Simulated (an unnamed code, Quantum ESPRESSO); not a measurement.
**KI (Fm-3m): modes at Γ and the response to a field**

Wanted: the vibrations of KI (Fm-3m) at Γ, by two programs.

Main program and level: Quantum ESPRESSO 7.5; DFT LDA, scalar-relativistic, plane waves, PseudoDojo norm-conserving pseudopotentials.

Most raw output is cut from this account.

### Step 1. The structure

It takes space group Fm-3m (No. 225, cubic). Conventional cell: a = 7.066 Å, b = 7.066 Å, c = 7.066 Å, α = 90.00°, β = 90.00°, γ = 90.00°. Nearest to K lie 6 I at 3.53 Å. Nearest to I lie 6 K at 3.53 Å. Farther neighbours and most contacts between anions are not listed.

### Step 2. A first look

Before anything dear is run, a loose run with smearing shows whether this is a metal and how far the cell is from rest.

File probe.in:

```
&CONTROL
  calculation = 'scf'
  prefix      = 'x'
  outdir      = './tmp'
  pseudo_dir  = './pseudo'
  tprnfor     = .true.
  tstress     = .true.
  verbosity   = 'high'
/
&SYSTEM
  ibrav       = 2
  celldm(1)   = 13.35195442
  nat         = 2
  ntyp        = 2
  ecutwfc     = 72.0
  occupations = 'smearing'
  smearing    = 'gaussian'
  degauss     = 0.01
/
&ELECTRONS
  conv_thr         = 1.0d-07
  mixing_beta      = 0.7
  electron_maxstep = 100
/
ATOMIC_SPECIES
 K      39.0983  K.upf
 I     126.9045  I.upf
ATOMIC_POSITIONS crystal
 K      0.000000000   0.000000000   0.000000000
 I      0.500000000   0.500000000   0.500000000
K_POINTS automatic
 4 4 4 0 0 0
```

Launch:

```
$ OMP_NUM_THREADS=1 mpirun -n 2 pw.x -nk 2 -in probe.in > probe.out
```

On 2 MPI ranks of AMD EPYC 9R14 (Zen 4), shared host.

This step gave:

| Item | Value |
| --- | --- |
| volume per atom | 44.09 Å³ |
| pressure | -1.314 GPa |
| gap on the k-mesh | 3.602 eV |

A gap of 3.6 eV opens on this mesh, so the crystal is taken as an insulator; the start stands at -1.3 GPa.

### Step 3. Relaxation

The relaxation runs at a cutoff a fifth above that of the response, since stress converges more slowly with the basis than frequencies do. Forces and stress are brought to rest with tight thresholds.

File relax.in:

```
&CONTROL
  calculation   = 'vc-relax'
  prefix        = 'x'
  outdir        = './tmp'
  pseudo_dir    = './pseudo'
  tprnfor       = .true.
  tstress       = .true.
  forc_conv_thr = 2.0d-05
  etot_conv_thr = 1.0d-07
  nstep         = 40
/
&SYSTEM
  ibrav       = 2
  celldm(1)   = 13.35195442
  nat         = 2
  ntyp        = 2
  ecutwfc     = 86
  occupations = 'fixed'
  nbnd        = 10
/
&ELECTRONS
  conv_thr         = 1.0d-11
  mixing_beta      = 0.7
  electron_maxstep = 100
/
&IONS
/
&CELL
  press_conv_thr = 0.2
/
ATOMIC_SPECIES
 K      39.0983  K.upf
 I     126.9045  I.upf
ATOMIC_POSITIONS crystal
 K      0.000000000   0.000000000   0.000000000
 I      0.500000000   0.500000000   0.500000000
K_POINTS automatic
 6 6 6 0 0 0
```

Launch:

```
$ OMP_NUM_THREADS=1 mpirun -n 2 pw.x -nk 2 -in relax.in > relax.out
```

Step by step:

```csv
step,energy less that of the first step (eV),largest force (eV/Å),pressure (GPa),volume (Å³)
1,0.0000,0.0000,-1.32,88.18
2,-0.0048,0.0000,-1.26,87.59
3,-0.0114,0.0000,-1.16,86.71
4,-0.0203,0.0000,-1.00,85.40
5,-0.0308,0.0000,-0.74,83.45
6,-0.0399,0.0000,-0.27,80.59
7,-0.0411,0.0000,0.03,79.05
8,-0.0411,0.0000,0.00,79.21
9,-0.0411,0.0000,0.00,79.20
10,-0.0409,0.0000,0.00,79.20
```

```csv
"conventional cell, symmetrised",before,after,change
a (Å),7.066,6.817,-3.5 %
b (Å),7.066,6.817,-3.5 %
c (Å),7.066,6.817,-3.5 %
volume (Å³/atom),44.09,39.60,-10.2 %
```

The relaxed structure:

```
CELL_PARAMETERS angstrom
-3.40853 0.00000 3.40853
0.00000 3.40853 3.40853
-3.40853 3.40853 0.00000
ATOMIC_POSITIONS crystal
K 0.00000 0.00000 0.00000
I 0.50000 0.50000 0.50000
```

The last row of the table of steps is pw.x's closing run on a basis chosen anew for the final cell, so its energy can jump.

This step gave:

| Property | Result |
| --- | --- |
| volume per atom | 39.60 Å³ |
| pressure | -0.002 GPa |
| gap on the k-mesh | 3.866 eV |

The volume changes by -10.2 % from the cell with which this run began.

### Step 4. Ground state

Perturbation theory inherits every error of the wavefunctions, so the threshold is set near the limit of the arithmetic. With a gap, occupations are fixed, which also allows the response to an electric field.

File scf.in:

```
&CONTROL
  calculation = 'scf'
  prefix      = 'x'
  outdir      = './tmp'
  pseudo_dir  = './pseudo'
  tprnfor     = .true.
  tstress     = .true.
/
&SYSTEM
  ibrav       = 2
  celldm(1)   = 12.88235748
  nat         = 2
  ntyp        = 2
  ecutwfc     = 72.0
  occupations = 'fixed'
  nbnd        = 10
/
&ELECTRONS
  conv_thr         = 1.0d-12
  mixing_beta      = 0.7
  electron_maxstep = 100
/
ATOMIC_SPECIES
 K      39.0983  K.upf
 I     126.9045  I.upf
ATOMIC_POSITIONS crystal
 K      0.000000000   0.000000000   0.000000000
 I      0.500000000   0.500000000   0.500000000
K_POINTS automatic
 6 6 6 0 0 0
```

Launch:

```
$ OMP_NUM_THREADS=1 mpirun -n 2 pw.x -nk 2 -in scf.in > scf.out
```

Read from the output:

- pressure: -0.003000 GPa

The cell stands at -0.0030 GPa, close enough for phonons.

### Step 5. Linear response at Γ

At q = 0 one unit cell holds all displacements; symmetry groups them into irreducible representations that are solved one by one. The response to a field gives ε∞ and the Born charges, which polar modes need.

File ph.in:

```
phonons
&INPUTPH
  prefix = 'x'
  outdir = './tmp'
  fildyn = 'g.dyn'
  tr2_ph = 1.0d-18
  epsil  = .true.
/
0.000000000000 0.000000000000 0.000000000000
```

Launch:

```
$ OMP_NUM_THREADS=1 mpirun -n 2 ph.x -nk 2 -in ph.in > ph.out
```

Read from the output:

* miss of the charge sum rule: 0.004020 e
* largest acoustic frequency at the zone centre before the sum rule: 0.48 cm⁻¹
* highest optical zone-centre mode (no LO-TO term): 114.8 cm⁻¹
* lowest optical zone-centre mode: 114.8 cm⁻¹
* mean high-frequency dielectric constant: 3.134
* largest Born charge in size (third of the trace): 1.110 e

Born charge (rows field, columns displacement), before the sum rule (e), principal values of the symmetric part by kind of site:

```csv
atom,atoms with these values,low,middle,high,mean
K1,1,1.11,1.11,1.11,1.11
I2,1,-1.11,-1.11,-1.11,-1.11
```

In full for I2:

```
-1.11  0.00  0.00
 0.00 -1.11  0.00
 0.00  0.00 -1.11
```

High-frequency dielectric tensor:

```
3.13 0.00 0.00
0.00 3.13 0.00
0.00 0.00 3.13
```

The acoustic modes at Γ come out as far as 0.5 cm⁻¹ from zero, where they should vanish, a small numerical error; the Born charges miss their sum rule by 0.0040 e, which is good.

### Step 6. Modes with the sum rule

A rigid shift of the crystal must cost nothing, but grids and finite bases break this; the acoustic sum rule is imposed before the matrix is diagonalised again. With Born charges the intensities follow, and the static dielectric tensor.

File dynmat.in:

```
&INPUT
  fildyn = 'g.dyn'
  asr    = 'simple'
  fileig = 'dynmat.eig'
  lperm  = .true.
/
```

Launch:

```
$ dynmat.x -in dynmat.in > dynmat.out
```

This step gave:

| Item | Value |
| --- | --- |
| mean static dielectric constant | 5.070 |

Unit eigenvectors of the mass-weighted matrix after the sum rule; no LO-TO term. Modes at Γ, with each element's share of the kinetic energy:

```csv
mode,frequency (cm⁻¹),symmetry,K %,I %
1,0.0,acoustic,24,76
2,0.0,acoustic,24,76
3,0.0,acoustic,24,76
4,114.8,T1u,76,24
5,114.8,T1u,76,24
6,114.8,T1u,76,24
```

Displacements in mode 5 (114.8 cm⁻¹), the largest set to 1:
```
K1   0.00  0.49  1.00
I2   0.00 -0.15 -0.31
```

Degenerate modes summed, no LO-TO term. Infrared lines, with heights relative to the strongest:

```csv
position (cm⁻¹),lines merged,label,"IR intensity, relative"
115,3,T1u,100
```

Static dielectric tensor (ions relaxed, fixed cell):

```
5.07 0.00 0.00
0.00 5.07 0.00
0.00 0.00 5.07
```

The rule moves no optical mode by more than 0.1 cm⁻¹.

### Step 7. Sum rules set otherwise (asr crystal)

The rule can be imposed in more than one way; the choices should agree where the raw error is small.

File dynmat.in:

```
&INPUT
  fildyn = 'g.dyn'
  asr    = 'crystal'
  fileig = 'dynmat.eig'
  lperm  = .true.
/
```

Launch:

```
$ dynmat.x -in dynmat.in > dynmat.out
```

Zone-centre frequencies as printed; negative means imaginary. Modes:

```csv
mode,frequency (cm⁻¹)
1,0
2,0
3,0
4,114.8
5,114.8
6,114.8
```

Against the first rule no mode moves by more than 0.1 cm⁻¹.

### Step 8. Sum rules set otherwise: a sum rule for molecules or wires on a crystal

This rule also removes rotations, which suits wires and not a crystal; it is tried to see the harm.

File dynmat.in:

```
&INPUT
  fildyn = 'g.dyn'
  asr    = 'one-dim'
  fileig = 'dynmat.eig'
  lperm  = .true.
/
```

Launch:

```
$ dynmat.x -in dynmat.in > dynmat.out
```

The run ended normally, but on settings that are not sound.

The fault: a sum rule for molecules or wires on a crystal; 1 optical mode is projected out to zero frequency, as if it were a rotation, and the static dielectric tensor is spoilt.

For a crystal the rule has to be 'simple' or 'crystal'.

Zone-centre frequencies as printed; negative means imaginary. Modes:

```csv
mode,frequency (cm⁻¹)
1,0
2,0
3,0
4,0
5,114.8
6,114.8
```

### Step 9. The LO-TO splitting (1 0 0)

A longitudinal polar mode sets up a macroscopic field that stiffens it; the term hangs on the direction from which q goes to zero.

File dynmat.in:

```
&INPUT
  fildyn = 'g.dyn'
  asr    = 'simple'
  fileig = 'dynmat.eig'
  q(1)   = 1.0
  q(2)   = 0.0
  q(3)   = 0.0
/
```

Launch:

```
$ dynmat.x -in dynmat.in > dynmat.out
```

Hardware: 1 thread.

Numbers from this step:

```
highest mode moved by the LO-TO term : 146 cm⁻¹
```

Zone-centre frequencies as printed; negative means imaginary. Modes:

```csv
mode,frequency (cm⁻¹)
1,0
2,0
3,0
4,114.8
5,114.8
6,146
```

The field moves one mode, from 115 to 146 cm⁻¹; the others stay.

### Step 10. The same in the unnamed code

The same cell goes through another code, with its own cutoff. It uses its own PAW datasets, so the potentials differ. Its k mesh is centred on Γ.

This step: DFT LDA, scalar-relativistic, plane waves, PAW (unnamed code).

File input.yaml:

```yaml
crystal:
  lattice:
    - [-3.4085249999, 0.0, 3.4085249999]
    - [0.0, 3.4085249999, 3.4085249999]
    - [-3.4085249999, 3.4085249999, 0.0]
  atoms:
    - { symbol: K, position: [0.0, 0.0, 0.0] }
    - { symbol: I, position: [0.5, 0.5, 0.5] }
kpoints:
  mp_grid: { grid: [6, 6, 6] }
hamiltonian:
  xc: lda
scf:
  occupations: { method: fixed }
output:
  eigenvalues: true
phonons:
  method: dfpt
  dielectric: true
  rigid_motions: translations
```

Launch:

```
$ dft run input.yaml --threads 2 --pin off --max-ram 4096MiB --backend cpu --events-out ev --progress --plain --runs-dir out
```

Elapsed: 14 s, on 2 threads; peak memory 0.55 GiB.

Read from the output:

```
gap on the k-mesh                                : 3.870 eV
sum-rule residual before enforcement             : 2.40e-5 eV/Å²
miss of the charge sum rule                      : 2.05e-6 e
estimated error of the dielectric tensor         : 0.006579
estimated error of the Born charges              : 0.01735 e
highest optical zone-centre mode (no LO-TO term) : 114.9 cm⁻¹
lowest optical zone-centre mode                  : 114.9 cm⁻¹
mean high-frequency dielectric constant          : 3.122
largest Born charge in size (third of the trace) : 1.105 e
mean static dielectric constant                  : 5.045
highest mode moved by the LO-TO term             : 146.1 cm⁻¹
```

Transverse modes. Lines of the infrared spectrum (strongest = 100):

```csv
position (cm⁻¹),label,"IR intensity ((D/Å)²/amu), degenerate modes summed, relative"
115,T1u,100
```

### Step 11. Side by side: QE PseudoDojo and the unnamed code, PAW

Numbers from this step:

| Item | Value |
| --- | --- |
| root-mean-square difference | 0.13 cm⁻¹ |
| largest difference | 0.13 cm⁻¹ |

Frequencies side by side, by row:

```csv
q (reciprocal lattice),mode,QE PseudoDojo (cm⁻¹),"unnamed code, PAW (cm⁻¹)"
0 0 0,1,0,0
0 0 0,2,0,0
0 0 0,3,0,0
0 0 0,4,114.8,114.9
0 0 0,5,114.8,114.9
0 0 0,6,114.8,114.9
```

The two runs side by side. Further quantities:

```csv
quantity,QE PseudoDojo,"unnamed code, PAW"
mean ε∞,3.134,3.122
"largest Born charge in size (e; the first before, the second after the charge sum rule)",1.11,1.105
summed IR intensity ((D/Å)²/amu),2.842,2.83
```

At the zone centre the largest difference (acoustic modes at Γ apart) is 0.1 % of the highest mode.

### Step 12. Outcome

- space group after relaxation: Fm-3m
- volume per atom: 39.6 Å³
- gap on the k-mesh: 3.87 eV
- highest optical zone-centre mode (no LO-TO term): 114.8 cm⁻¹
- highest mode moved by the LO-TO term: 146 cm⁻¹
- mean high-frequency dielectric constant: 3.13
- largest Born charge in size (third of the trace): 1.11 e
- mean static dielectric constant: 5.07
- imaginary optical modes at the zone centre (no q mesh in this session): none
- largest difference from the unnamed code, PAW: 0.13 cm⁻¹

At the LDA level the optical modes of KI (Fm-3m) at the zone centre (no LO-TO term) lie at 115 cm⁻¹. Along the directions run, the highest mode that the macroscopic field moves lies at 146 cm⁻¹. Lattice motion raises the mean dielectric constant from 3.134 to 5.070. The Born charge of I is -1.110 e against a formal charge of -1, somewhat above it. The Lyddane-Sachs-Teller relation holds: (ωLO/ωTO)² is 1.62 and ε₀/ε∞ is 1.62. QE PseudoDojo and the unnamed code, PAW agree to 0.13 cm⁻¹ (0.1 % of the highest mode compared) on all solved modes but the acoustic ones at Γ, without the LO-TO term. These are harmonic frequencies at zero temperature: anharmonic shifts and linewidths and thermal expansion are left out. Spin-orbit coupling is left out, which can matter for the heavy elements here.

[Host names and launcher messages were left out of these logs when they were recorded.]

[Logs are printed without paths, hosts, clocks, repeated set-up lines and the standing remarks that a program may print on its own settings, such as how far it seeks lower states.]

[Hosts, paths, dates, database ids (printed as entryN), source tags and the programs' standing remarks are cut or masked in the printed files.]
